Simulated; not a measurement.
# Si_i (6-fold void) in SiO2 (P3_221), charge +3

How does the lattice of SiO2 (P3_221) respond to Si_i (6-fold void) at charge +3, and which states lie at the filling edge? The model is a cell of 72 host atoms with 1 Si put in.

Method: plane-wave PAW DFT, PBEsol; relaxation and single points of a defect supercell at fixed charge in a uniform background.

### 1. Set-up

The cell holds 73 atoms: 25 Si and 48 O. Its edges and angles: a = 9.896 Å, b = 9.896 Å, c = 10.882 Å, α = 90.0°, β = 90.0°, γ = 120.0°. It derives from SiO2 (space group P3_221). Nearest the centre at fractional (0.463, 0.173, 0.405): Si73 at 0.00 Å, O9 at 2.18 Å, Si3 at 2.18 Å, O17 at 2.19 Å, O40 at 2.19 Å, O23 at 2.19 Å, O7 at 2.37 Å, O43 at 2.63 Å. The cell carries charge +3.

As a file:

```xyz
73
Lattice="9.8960 0.0000 0.0000 -4.9480 8.5702 0.0000 0.0000 0.0000 10.8825" Properties=species:S:1:pos:R:3 pbc="T T T"
Si   -1.1637    2.0156    1.8137
Si    1.3103    2.2695    0.0000
Si    2.3274    0.0000    3.6275
O    -1.0931    3.1412    2.9807
O     0.7930    3.6611    4.7945
O     0.3002    1.7678    1.1670
O     1.3809    1.1438    4.2742
O     2.7742    2.5173    0.6467
O     3.2670    0.6239    2.4605
Si   -1.1637    2.0156    7.2550
Si    1.3103    2.2695    5.4412
Si    2.3274    0.0000    9.0687
O    -1.0931    3.1412    8.4220
O     0.7930    3.6611   10.2357
O     0.3002    1.7678    6.6082
O     1.3809    1.1438    9.7155
O     2.7742    2.5173    6.0880
O     3.2670    0.6239    7.9017
Si   -3.6377    6.3007    1.8137
Si   -1.1637    6.5546    0.0000
Si   -0.1466    4.2851    3.6275
O    -3.5671    7.4263    2.9807
O    -1.6810    7.9462    4.7945
O    -2.1738    6.0529    1.1670
O    -1.0931    5.4289    4.2742
O     0.3002    6.8024    0.6467
O     0.7930    4.9090    2.4605
Si   -3.6377    6.3007    7.2550
Si   -1.1637    6.5546    5.4412
Si   -0.1466    4.2851    9.0687
O    -3.5671    7.4263    8.4220
O    -1.6810    7.9462   10.2357
O    -2.1738    6.0529    6.6082
O    -1.0931    5.4289    9.7155
O     0.3002    6.8024    6.0880
O     0.7930    4.9090    7.9017
Si    3.7843    2.0156    1.8137
Si    6.2583    2.2695    0.0000
Si    7.2754    0.0000    3.6275
O     3.8549    3.1412    2.9807
O     5.7410    3.6611    4.7945
O     5.2481    1.7678    1.1670
O     6.3288    1.1438    4.2742
O     7.7221    2.5173    0.6467
O     8.2149    0.6239    2.4605
Si    3.7843    2.0156    7.2550
Si    6.2583    2.2695    5.4412
Si    7.2754    0.0000    9.0687
O     3.8549    3.1412    8.4220
O     5.7410    3.6611   10.2357
O     5.2481    1.7678    6.6082
O     6.3288    1.1438    9.7155
O     7.7221    2.5173    6.0880
O     8.2149    0.6239    7.9017
Si    1.3103    6.3007    1.8137
Si    3.7843    6.5546    0.0000
Si    4.8014    4.2851    3.6275
O     1.3809    7.4263    2.9807
O     3.2670    7.9462    4.7945
O     2.7742    6.0529    1.1670
O     3.8549    5.4289    4.2742
O     5.2481    6.8024    0.6467
O     5.7410    4.9090    2.4605
Si    1.3103    6.3007    7.2550
Si    3.7843    6.5546    5.4412
Si    4.8014    4.2851    9.0687
O     1.3809    7.4263    8.4220
O     3.2670    7.9462   10.2357
O     2.7742    6.0529    6.6082
O     3.8549    5.4289    9.7155
O     5.2481    6.8024    6.0880
O     5.7410    4.9090    7.9017
Si    3.7235    1.4854    4.4089
```

The host's dielectric constants go in as inputs: (2.49, 2.49, 2.52) for the electrons alone, (4.62, 4.62, 4.85) with the ions, from a response run on this crystal (DFPT, PBEsol) at that run's own cell.

The cell's shortest repeat is 9.9 Å.

The run is spin-polarised, with the moment locked to 1 μB.

### 2. Geometry, PBEsol

Each atom starts 0.05 Å or so off its site in a random direction. Forces are taken at one point at (¼, ¼, ¼). The cell holds 3 electrons fewer than the neutral one, with a uniform background that keeps it neutral on the whole. The electron count is odd, so at least one spin is unpaired; this run locks the moment at 1 μB.

A first try with fixed occupations did not converge (105 cycles in all, 1.9 min). This run has a Fermi–Dirac width of 0.01 eV.

qp3_M1.relax_smeared/input.yaml

```yaml
crystal:
  lattice:
    - [4.94798667, 0.0, 0.0]
    - [-2.47399333, 4.28508215, 0.0]
    - [0.0, 0.0, 5.44123921]
  atoms:
    - { symbol: Si, position: [0.0, 0.47037431, 0.33333333] }
    - { symbol: Si, position: [0.52962569, 0.52962569, 0.0] }
    - { symbol: Si, position: [0.47037431, 0.0, 0.66666667] }
    - { symbol: O, position: [0.1456078, 0.73306497, 0.54780649] }
    - { symbol: O, position: [0.58745717, 0.8543922, 0.88113982] }
    - { symbol: O, position: [0.26693503, 0.41254283, 0.21447315] }
    - { symbol: O, position: [0.41254283, 0.26693503, 0.78552685] }
    - { symbol: O, position: [0.8543922, 0.58745717, 0.11886018] }
    - { symbol: O, position: [0.73306497, 0.1456078, 0.45219351] }
  supercell: [2, 2, 2]
  defects:
    - { interstitial: { symbol: Si, position: [0.462931, 0.173328, 0.405135] } }
total_charge: 3
basis:
  ecutwfc: 420
  xc_grid: 2
hamiltonian:
  xc: pbesol
kpoints:
  mp_grid: { grid: [1, 1, 1], shift: [0.25, 0.25, 0.25] }
magnetization:
  spin_polarized: true
  initial_magnetization: 1
  spin_locking: { lock_magnetization: hard }
scf:
  occupations: { method: fermi_dirac, width: 0.01 }
  max_iter: 80
output:
  forces: true
  charged_corrections: { epsilon: [2.49, 2.49, 2.52], static_epsilon: [4.62, 4.62, 4.85] }
relax:
  f_tol: 0.02
  max_steps: 80
  random_displacement: { amplitude: 0.05, seed: 8658 }
checkpoint:
  write: "../qp3_M1.relax_smeared.run"
  compress: false
  write_wavefunctions: true
  write_every: 100000
```

On the command line:

```
$ dft run input.yaml --threads 8 --pin off --max-ram 22609MiB --backend cpu --events-out ev --progress --plain --runs-dir out
```

Numbers of over 12 decimals in the logs are rounded to 6 here.

What it wrote:

```text
[... repeated set-up lines and file paths are left out, and long positions are rounded to six places ...]
Engine: dft, aarch64-unknown-linux-gnu
Pseudopotentials: kind: paw
Pseudopotential: Si, paw, valence charge 4, recommended cutoff 420 eV (normal), Si.paw
Pseudopotential: O, paw, valence charge 6, recommended cutoff 420 eV (normal), O.paw
Functional definition: PBEsol
  exchange = pbesol_x
  correlation = pbesol_c
Crystal: 73 atoms, lattice volume = 922.944 Å³
Basis set: ecut = 420 eV, 18049 PW (Γ), exchange–correlation on 144×144×150 points (8 copies of the dense FFT grid, shifted against one another)
Bands: 266, of which v1, the nominal top of the filled ones, is band 193 counted from 1 (192 counted from 0)
Symmetry: 1 space group operations
k-points: 1
Non-local potential: Si, projectors of the file, l = 0: 2, l = 1: 2, l = 2: 2
Non-local potential: O, projectors of the file, l = 0: 2, l = 1: 2, l = 2: 1
PAW form: soft (Blöchl's): semilocal exchange-correlation on the pseudo side does not see the compensation charge
PAW frozen core: Si, regenerated for the run's functional, and the local potential with it (the file was generated under x = pbe(κ = 0.804, μ = 0.219515), c = pbe(β = 0.066725))
PAW frozen core: O, regenerated for the run's functional, and the local potential with it (the file was generated under x = pbe(κ = 0.804, μ = 0.219515), c = pbe(β = 0.066725))
PAW one-centre angular grid: Si, 110 points (default); XC on 64 Gauss nodes
PAW one-centre angular grid: O, 110 points (default); XC on 64 Gauss nodes
Initial density: superposition of atomic densities (chi_scale 0.1, normalization cell, long waves kept (reshape's long-wave potential 0.31 eV rms))
Starting moments: Σ|m| = 1 μB on 73 of 73 sites
Initial wavefunctions: pseudopotential atomic-orbital guess
Functional: x = pbesol(κ = 0.804, μ = 0.123457), c = pbesol(β = 0.046)
SCF iter   1: F=—  HF=-42590.729617 eV  |F-HF|=—  |Δ(HF+E_count)|=         —  Δρ=6.70e-2 (↑6.62e-2 ↓6.70e-2)  dr2=1.55e2  dr2_m=1.26e-1  M=1.000 μB ∫|m|=1.040 μB  β_m=0.30  ethr=3.10e-3  ⟨swp⟩=6.0  Hψ=2366  notcnv=0  defer=40
preconditioner: auto → Resta (q_TF=auto, 2.358 Å⁻¹)  ε∞=2.8  [insulator: Δε(μ)=1.379 eV  Ē_g=17.652 eV  σ=0.010 eV  W_gap=1.00  n_scr=212 (ndim 8)  ℏωp=24.0 eV  f_vac=0.005  D(μ)=0.00/eV (n_scr^D=0)  ε∞_Penn≈2.8]
spin=Collinear: Resta preconditioning applied to the charge; magnetization (m = ρ↑ − ρ↓) channel mixes plain (no charge-response kernel on spin).
SCF iter   2: F=—  HF=-42552.911101 eV  |F-HF|=—  |Δ(HF+E_count)|=    3.78e1  Δρ=3.18e-2 (↑2.98e-2 ↓3.18e-2)  dr2=3.19e1  dr2_m=3.69e-1  M=1.000 μB ∫|m|=1.047 μB  β_m=0.40  ethr=3.10e-3  ⟨swp⟩=3.0  Hψ=1012  notcnv=0  defer=139
SCF iter   3: F=—  HF=-42546.366038 eV  |F-HF|=—  |Δ(HF+E_count)|=    6.55e0  Δρ=1.95e-2 (↑1.48e-2 ↓1.95e-2)  dr2=7.24e0  dr2_m=2.18e-1  M=1.000 μB ∫|m|=1.103 μB  β_m=0.43  ethr=3.10e-3  ⟨swp⟩=3.0  Hψ=964  notcnv=0  defer=138
SCF iter   4: F=—  HF=-42545.307402 eV  |F-HF|=—  |Δ(HF+E_count)|=    1.06e0  Δρ=1.08e-2 (↑8.54e-3 ↓1.08e-2)  dr2=2.49e0  dr2_m=7.87e-2  M=1.000 μB ∫|m|=1.090 μB  β_m=0.53  ethr=1.88e-3  ⟨swp⟩=2.5  Hψ=705  notcnv=0  defer=138
SCF iter   5: F=—  HF=-42545.346529 eV  |F-HF|=—  |Δ(HF+E_count)|=   3.91e-2  Δρ=9.49e-3 (↑4.29e-3 ↓9.49e-3)  dr2=1.76e0  dr2_m=1.22e-1  M=1.000 μB ∫|m|=1.109 μB  β_m=0.50  ethr=6.46e-4  ⟨swp⟩=3.0  Hψ=633  notcnv=0  defer=138
SCF iter   6: F=—  HF=-42545.479657 eV  |F-HF|=—  |Δ(HF+E_count)|=   1.33e-1  Δρ=1.35e-2 (↑1.66e-3 ↓1.35e-2)  dr2=2.89e0  dr2_m=3.41e-1  M=1.000 μB ∫|m|=1.155 μB  β_m=0.46  ethr=4.57e-4  ⟨swp⟩=3.0  Hψ=596  notcnv=0  defer=138
SCF iter   7: F=—  HF=-42545.288146 eV  |F-HF|=—  |Δ(HF+E_count)|=   1.92e-1  Δρ=8.35e-3 (↑8.83e-4 ↓8.35e-3)  dr2=1.21e0  dr2_m=1.44e-1  M=1.000 μB ∫|m|=1.128 μB  β_m=0.46  ethr=4.57e-4  ⟨swp⟩=2.0  Hψ=565  notcnv=0  defer=138
SCF iter   8: F=—  HF=-42545.258779 eV  |F-HF|=—  |Δ(HF+E_count)|=   2.94e-2  Δρ=4.22e-3 (↑8.93e-4 ↓4.22e-3)  dr2=3.21e-1  dr2_m=3.18e-2  M=1.000 μB ∫|m|=1.099 μB  β_m=0.39  ethr=3.14e-4  ⟨swp⟩=1.0  Hψ=612  notcnv=0  defer=138
SCF iter   9: F=—  HF=-42545.259460 eV  |F-HF|=—  |Δ(HF+E_count)|=   6.81e-4  Δρ=7.13e-3 (↑6.36e-4 ↓7.13e-3)  dr2=8.58e-1  dr2_m=1.09e-1  M=1.000 μB ∫|m|=1.117 μB  β_m=0.69  ethr=8.34e-5  ⟨swp⟩=3.0  Hψ=414  notcnv=0  defer=138  recentre
SCF iter  10: F=—  HF=-42545.252624 eV  |F-HF|=—  |Δ(HF+E_count)|=   6.84e-3  Δρ=1.25e-3 (↑6.76e-4 ↓1.25e-3)  dr2=3.13e-2  dr2_m=2.07e-3  M=1.000 μB ∫|m|=1.092 μB  β_m=0.60  ethr=8.34e-5  ⟨swp⟩=3.0  Hψ=404  notcnv=0  defer=138
SCF iter  11: F=—  HF=-42545.253709 eV  |F-HF|=—  |Δ(HF+E_count)|=   1.08e-3  Δρ=8.82e-4 (↑2.23e-4 ↓8.82e-4)  dr2=1.40e-2  dr2_m=1.68e-3  M=1.000 μB ∫|m|=1.094 μB  β_m=0.69  ethr=8.14e-6  ⟨swp⟩=3.0  Hψ=703  notcnv=0  defer=138
SCF iter  12: F=—  HF=-42545.254284 eV  |F-HF|=—  |Δ(HF+E_count)|=   5.76e-4  Δρ=4.46e-4 (↑1.63e-4 ↓4.46e-4)  dr2=3.40e-3  dr2_m=3.00e-4  M=1.000 μB ∫|m|=1.094 μB  β_m=0.59  ethr=3.63e-6  ⟨swp⟩=3.0  Hψ=602  notcnv=0  defer=138
SCF iter  13: F=—  HF=-42545.253196 eV  |F-HF|=—  |Δ(HF+E_count)|=   1.09e-3  Δρ=2.72e-4 (↑7.06e-5 ↓2.72e-4)  dr2=1.42e-3  dr2_m=1.40e-4  M=1.000 μB ∫|m|=1.095 μB  β_m=0.52  ethr=8.84e-7  ⟨swp⟩=2.0  Hψ=764  notcnv=0  defer=138
SCF iter  14: F=—  HF=-42545.253332 eV  |F-HF|=—  |Δ(HF+E_count)|=   1.36e-4  Δρ=2.56e-4 (↑3.18e-5 ↓2.56e-4)  dr2=1.08e-3  dr2_m=1.31e-4  M=1.000 μB ∫|m|=1.095 μB  β_m=0.44  ethr=3.69e-7  ⟨swp⟩=1.0  Hψ=394  notcnv=0  defer=138
SCF iter  15: F=—  HF=-42545.253319 eV  |F-HF|=—  |Δ(HF+E_count)|=   1.31e-5  Δρ=1.42e-4 (↑1.78e-5 ↓1.42e-4)  dr2=3.14e-4  dr2_m=3.91e-5  M=1.000 μB ∫|m|=1.095 μB  β_m=0.36  ethr=2.80e-7  ⟨swp⟩=1.0  Hψ=394  notcnv=0  defer=138
SCF iter  16: F=—  HF=-42545.253320 eV  |F-HF|=—  |Δ(HF+E_count)|=   1.33e-6  Δρ=9.61e-5 (↑1.30e-5 ↓9.61e-5)  dr2=1.51e-4  dr2_m=1.87e-5  M=1.000 μB ∫|m|=1.095 μB  β_m=0.31  ethr=8.17e-8  ⟨swp⟩=1.5  Hψ=395  notcnv=0  defer=138
SCF iter  17: F=—  HF=-42545.253325 eV  |F-HF|=—  |Δ(HF+E_count)|=   4.91e-6  Δρ=3.04e-5 (↑1.07e-5 ↓3.04e-5)  dr2=1.55e-5  dr2_m=1.51e-6  M=1.000 μB ∫|m|=1.095 μB  β_m=0.30  ethr=3.93e-8  ⟨swp⟩=1.0  Hψ=394  notcnv=0  defer=138
SCF iter  18: F=—  HF=-42545.253329 eV  |F-HF|=—  |Δ(HF+E_count)|=   3.99e-6  Δρ=1.74e-5 (↑6.74e-6 ↓1.74e-5)  dr2=5.18e-6  dr2_m=5.52e-7  M=1.000 μB ∫|m|=1.095 μB  β_m=0.45  ethr=2.60e-9  ⟨swp⟩=3.0  Hψ=930  notcnv=0
SCF iter  19: F=—  HF=-42545.253332 eV  |F-HF|=—  |Δ(HF+E_count)|=   2.97e-6  Δρ=5.74e-6 (↑2.65e-6 ↓5.74e-6)  dr2=5.80e-7  dr2_m=6.09e-8  M=1.000 μB ∫|m|=1.095 μB  β_m=0.44  ethr=1.35e-9  ⟨swp⟩=2.0  Hψ=926  notcnv=0
[...]
relax step  11: F+E_penalty+E_count = -42551.44755378 eV  Δ(F+E_penalty+E_count) = +5.232e-2 eV  max|allowed force component| = 9.482e-1 eV/Å  Δτ_max = 0.1382 Å  (7 SCF iters, dr2 threshold 3.35e-5 eV, rejected (line search))
relax step  12: F+E_penalty+E_count = -42551.51483424 eV  Δ(F+E_penalty+E_count) = -1.496e-2 eV  max|allowed force component| = 1.944e-1 eV/Å  Δτ_max = 0.0691 Å  (9 SCF iters, accepted)
relax step  13: F+E_penalty+E_count = -42551.51623887 eV  Δ(F+E_penalty+E_count) = -1.405e-3 eV  max|allowed force component| = 1.575e-1 eV/Å  Δτ_max = 0.0510 Å  (6 SCF iters, dr2 threshold 1.79e-5 eV, accepted)
relax step  14: F+E_penalty+E_count = -42551.52153705 eV  Δ(F+E_penalty+E_count) = -5.298e-3 eV  max|allowed force component| = 9.739e-2 eV/Å  Δτ_max = 0.0405 Å  (6 SCF iters, dr2 threshold 1.33e-5 eV, accepted)
relax step  15: F+E_penalty+E_count = -42551.52274753 eV  Δ(F+E_penalty+E_count) = -1.210e-3 eV  max|allowed force component| = 9.203e-2 eV/Å  Δτ_max = 0.0105 Å  (5 SCF iters, dr2 threshold 3.63e-6 eV, accepted)
relax step  16: F+E_penalty+E_count = -42551.52283414 eV  Δ(F+E_penalty+E_count) = -8.661e-5 eV  max|allowed force component| = 7.113e-2 eV/Å  Δτ_max = 0.0254 Å  (6 SCF iters, dr2 threshold 3.24e-6 eV, accepted)
relax step  17: F+E_penalty+E_count = -42551.52290081 eV  Δ(F+E_penalty+E_count) = -6.667e-5 eV  max|allowed force component| = 9.100e-2 eV/Å  Δτ_max = 0.0129 Å  (5 SCF iters, dr2 threshold 3.02e-6 eV, accepted)
relax step  18: F+E_penalty+E_count = -42551.52370530 eV  Δ(F+E_penalty+E_count) = -8.045e-4 eV  max|allowed force component| = 7.791e-3 eV/Å  Δτ_max = 0.0094 Å  (5 SCF iters, dr2 threshold 4.95e-6 eV, accepted)
iter 1 solved again at ethr=2.78e-10 eV; its pass at ethr=3.10e-3 eV (dr2=1.07e-6 eV) is discarded
SCF iter   1: F=—  HF=-42551.523706 eV  |F-HF|=—  |Δ(HF+E_count)|=         —  Δρ=6.17e-6 (↑6.13e-6 ↓6.17e-6)  dr2=1.07e-6  dr2_m=4.61e-9  M=1.000 μB ∫|m|=1.045 μB  β_m=0.30  ethr=2.78e-10  ⟨swp⟩=1.0  Hψ=1476  notcnv=0  defer=138
SCF iter   2: F=—  HF=-42551.523706 eV  |F-HF|=—  |Δ(HF+E_count)|=   1.60e-7  Δρ=2.61e-6 (↑2.61e-6 ↓2.52e-6)  dr2=2.31e-7  dr2_m=2.75e-9  M=1.000 μB ∫|m|=1.045 μB  β_m=0.40  ethr=2.77e-10  ⟨swp⟩=2.5  Hψ=798  notcnv=0  defer=138
iter 3 did not close the SCF: its close was put off for a magnetic moment that had not settled (scf_convergence_deferred on its scf_iter line)
SCF iter   3: F=-42551.523706 eV  HF=-42551.523706 eV  |F-HF|=4.20e-8  |Δ(HF+E_count)|=   3.86e-8  Δρ=1.16e-6 (↑1.16e-6 ↓1.07e-6)  dr2=6.11e-8  dr2_m=9.09e-10  M=1.000 μB ∫|m|=1.045 μB  β_m=0.70  ethr=2.60e-11  ⟨swp⟩=3.0  Hψ=1308  notcnv=0
SCF iter   4: F=-42551.523706 eV  HF=-42551.523706 eV  |F-HF|=2.47e-10  |Δ(HF+E_count)|=   5.23e-8  Δρ=3.30e-7 (↑3.11e-7 ↓3.30e-7)  dr2=3.47e-9  dr2_m=8.59e-12  M=1.000 μB ∫|m|=1.045 μB  ethr=1.59e-11  ⟨swp⟩=1.0  Hψ=1318  notcnv=0
SCF 19 converged in 4 iterations: F = -42551.523706 eV  dr2 = 3.47e-9
relax step  19: F+E_penalty+E_count = -42551.52370586 eV  Δ(F+E_penalty+E_count) = -5.597e-7 eV  max|allowed force component| = 7.959e-3 eV/Å  Δτ_max = 0.0000 Å  (4 SCF iters, accepted)
NSCF: frozen V_eff on 1 k-points
the band table was solved once a step of the walk had ended and its energy, with any forces and stress, was formed, with the checks that follow a solve (2502 applications of the Hamiltonian). They found nothing against the state; [...]
SCF converged after 4 iterations
Magnetization: 1.0000 μB (193.0000 up, 192.0000 down)
Absolute magnetization: 1.0459 μB (∫|ρ↑−ρ↓|, with the PAW one-centre terms)
Spin contamination: 0.0019 ħ² per cell (⟨S²⟩ above its minimum at these occupations)
Per-site moments (μB) at R_I (Å): [(3.0322661457085308e-5, 0.665490), (4.9728050290867515e-5, 0.663914), (-0.000273988, 0.642057), [... 70 left out ...]
Free energy (F): -42551.523706 eV
Harris-Foulkes:  -42551.523706 eV  (|F-HF|=2.47e-10)
Internal energy: -42551.523706 eV  (E = F + TS)
E sigma→0 (E₀):  -42551.523706 eV
Fermi energy:    4.738253 (↑ 6.120734, ↓ 4.008873) eV
--- Per-component energies (eV) ---
  E_band       = -1674.408735
  E_kinetic    = 9614.815830
  E_local      = -23618.927310  (includes V_loc(G=0)·N_el)
  E_nonlocal   = 2917.436135
  E_hartree    = 8450.800747
  E_xc         = -4863.169259
  E_vxc        = -5657.990034  (∫ρ·V_xc dr)
  E_paw        = -19833.404744  (= ΣΔE_a)
  E_vpaw       = -1831.468326  (= ΣTr[D̂ρ^β])
  E_aug_tail   = 0.123516  (compensation charges beyond the density's cutoff)
  E_ewald      = -15221.681456
  E_core_change = 2.482836  (= ΣΔE_core)
  E_smearing   = -0.000000  (= −TS)
  E_closure    = -0.000000  (closes the sum)
  E_deformation_potential = 35.902935  (in the stress; not in F)
  Σ components = -42551.523706   (vs F -42551.523706, Δ=0.00e0)
--- Forces (eV/Å), atoms counted from 1 ---
  atom   1  Si     0.00079915     0.00122783     0.00019383
  atom   2  Si     0.00077322     0.00321291    -0.00103227
  atom   3  Si    -0.00704338    -0.00315046    -0.00205191
  [... 3 atoms left out ...]
  atom   7  O      0.00095296    -0.00228349    -0.00295882
  [... 1 atom left out ...]
  atom   9  O     -0.00235441     0.00248534    -0.00671888
  [... 7 atoms left out ...]
  atom  17  O      0.00049628     0.00146166     0.00328273
  [... 5 atoms left out ...]
  atom  23  O     -0.00154553    -0.00026668     0.00455023
  [... 13 atoms left out ...]
  atom  37  Si    -0.00066145     0.00434273     0.00277694
  [... 2 atoms left out ...]
  atom  40  O     -0.00079535    -0.00615637    -0.00086552
  [... 2 atoms left out ...]
  atom  43  O      0.00664741     0.00046976     0.00549480
  [... 7 atoms left out ...]
  atom  51  O      0.00071068    -0.00061185    -0.00095894
  [... 21 atoms left out ...]
  atom  73  Si    -0.00187080     0.00257472     0.00437378
  max |Σ_I F_I| component: 1.10e-5 eV/Å
--- Charged-cell corrections in eV (Makov–Payne, q = +3.000 e, ε = [4.620, 4.620, 4.850]) ---
  F (periodic)     = -42551.523706  (uncorrected; the corrections below are reported, never added to it)
  E_corr1          = +4.026210  (monopole, q²α_M/2ε̄L, of the cell on which ε is isotropic)
  F Makov-Payne    = -42547.497496  (F + E_corr1; no measured alignment; for a localised charge, not one spread in a band: unchecked)
  no potential alignment in this run, which stands beside a crystal: run the host's input off dft write-host-input, and read the two finished runs by dft place-levels (neither reads a slab, a wire or a sheet, whose cell leaves a vacuum)
--- Band table (eV) ---
  k-point 0 ↑: bands = ["-18.5162", "-17.6496", "-17.2154", "-16.6471", [... 258 left out ...] "14.1028", "14.1287", "14.1774", "14.2457"]
  k-point 0 ↓: bands = ["-18.4396", "-17.5619", "-17.1438", "-16.6061", [... 258 left out ...] "14.1114", "14.1459", "14.1920", "14.2588"]
--- Relaxed structure (19 steps of the walk, 18 accepted, 0 SCFs on fresh bases) ---
  F+E_penalty+E_count = -42551.52370586 eV   max|allowed force component| = 7.959e-3 eV/Å
  atoms:
    - { symbol: Si, position: [-0.008004, 0.245816, 0.165904] }
    - { symbol: Si, position: [0.254846, 0.270682, 0.005633] }
    - { symbol: Si, position: [0.216593, -0.010408, 0.332998] }
    [... 3 atoms left out ...]
    - { symbol: O, position: [0.197329, 0.124595, 0.393687] }
    [... 1 atom left out ...]
    - { symbol: O, position: [0.393198, 0.081652, 0.251856] }
    [... 7 atoms left out ...]
    - { symbol: O, position: [0.427233, 0.285294, 0.550832] }
    [... 5 atoms left out ...]
    - { symbol: O, position: [0.320379, 0.940104, 0.433137] }
    [... 13 atoms left out ...]
    - { symbol: Si, position: [0.508038, 0.245997, 0.160383] }
    [... 2 atoms left out ...]
    - { symbol: O, position: [0.589895, 0.341732, 0.290369] }
    [... 2 atoms left out ...]
    - { symbol: O, position: [0.671766, 0.120105, 0.399420] }
    [... 7 atoms left out ...]
    - { symbol: O, position: [0.638377, 0.216536, 0.612120] }
    [... 21 atoms left out ...]
    - { symbol: Si, position: [0.500138, 0.126620, 0.394940] }
```

Elapsed: 6.4 min, on 8 threads of Arm Neoverse V2, shared host; peak memory 2.8 GiB; 34 min of CPU time.

Step by step:

| step | energy less that of the first step (eV) | largest force component (eV/Å) |
| --- | --- | --- |
| 1 | 0.0000 | 5.7084 |
| 2 | -2.5835 | 3.5958 |
| 3 | -4.5913 | 1.3067 |
| 4 | -5.3961 | 1.2193 |
| 5 | -5.6864 | 0.6950 |
| 6 | -5.9649 | 0.5092 |
| 7 | -6.1171 | 0.5466 |
| 8 | -6.1513 | 0.2592 |
| 9 | -6.2135 | 0.3861 |
| 10 | -6.2465 | 0.2657 |
| 11 | -6.1942 | 0.9482 |
| 12 | -6.2615 | 0.1944 |
| 13 | -6.2629 | 0.1575 |
| 14 | -6.2682 | 0.0974 |
| 15 | -6.2694 | 0.0920 |
| 16 | -6.2695 | 0.0711 |
| 17 | -6.2696 | 0.0910 |
| 18 | -6.2704 | 0.0078 |
| 19 | -6.2704 | 0.0080 |

Relaxation step 11 was tried and not accepted.

The atoms that moved most (Å, from the sites as typed, ahead of the random displacement, the mean shift of all atoms taken out):

```
atom      dx      dy      dz  length
Si73   0.602  -0.406  -0.114   0.735
 O40   0.295  -0.218   0.176   0.407
  O9   0.223   0.070   0.277   0.363
  O8  -0.193   0.072   0.252   0.325
 O43  -0.272  -0.120   0.070   0.306
 O53   0.134  -0.234  -0.053   0.275
 O23   0.203   0.105  -0.084   0.243
 O45  -0.194   0.126   0.046   0.236
```

The largest force component ends at 0.0080 eV/Å, within the tolerance of 0.02 eV/Å. The energy fell by 6.27 eV, counted from the randomly displaced start.

Neighbours of Si73 at the end:

```
atom  distance (Å)
 O43         1.732
  O9         1.809
 O23         1.860
 O40         2.174
 Si3         2.522
 O17         2.645
 O51         2.652
Si47         2.714
```

Among the atoms that came to bonding distance: O43–Si73 1.73 Å (from 2.63).

(Continued in part 2 of 2.)

[Logs are printed without paths, hosts, clocks, repeated set-up lines and the standing remarks that a program may print on its own settings, such as how far it seeks lower states.]

[Hosts, paths, dates, database ids (printed as entryN), source tags and the programs' standing remarks are cut or masked in the printed files.]

[A defect's name tells the site on which it was built; relaxed atoms can leave that site.]

[For some hosts the program warned that the k-mesh of the response run may be too coarse for force constants and the static dielectric constant; such warnings are not shown here.]
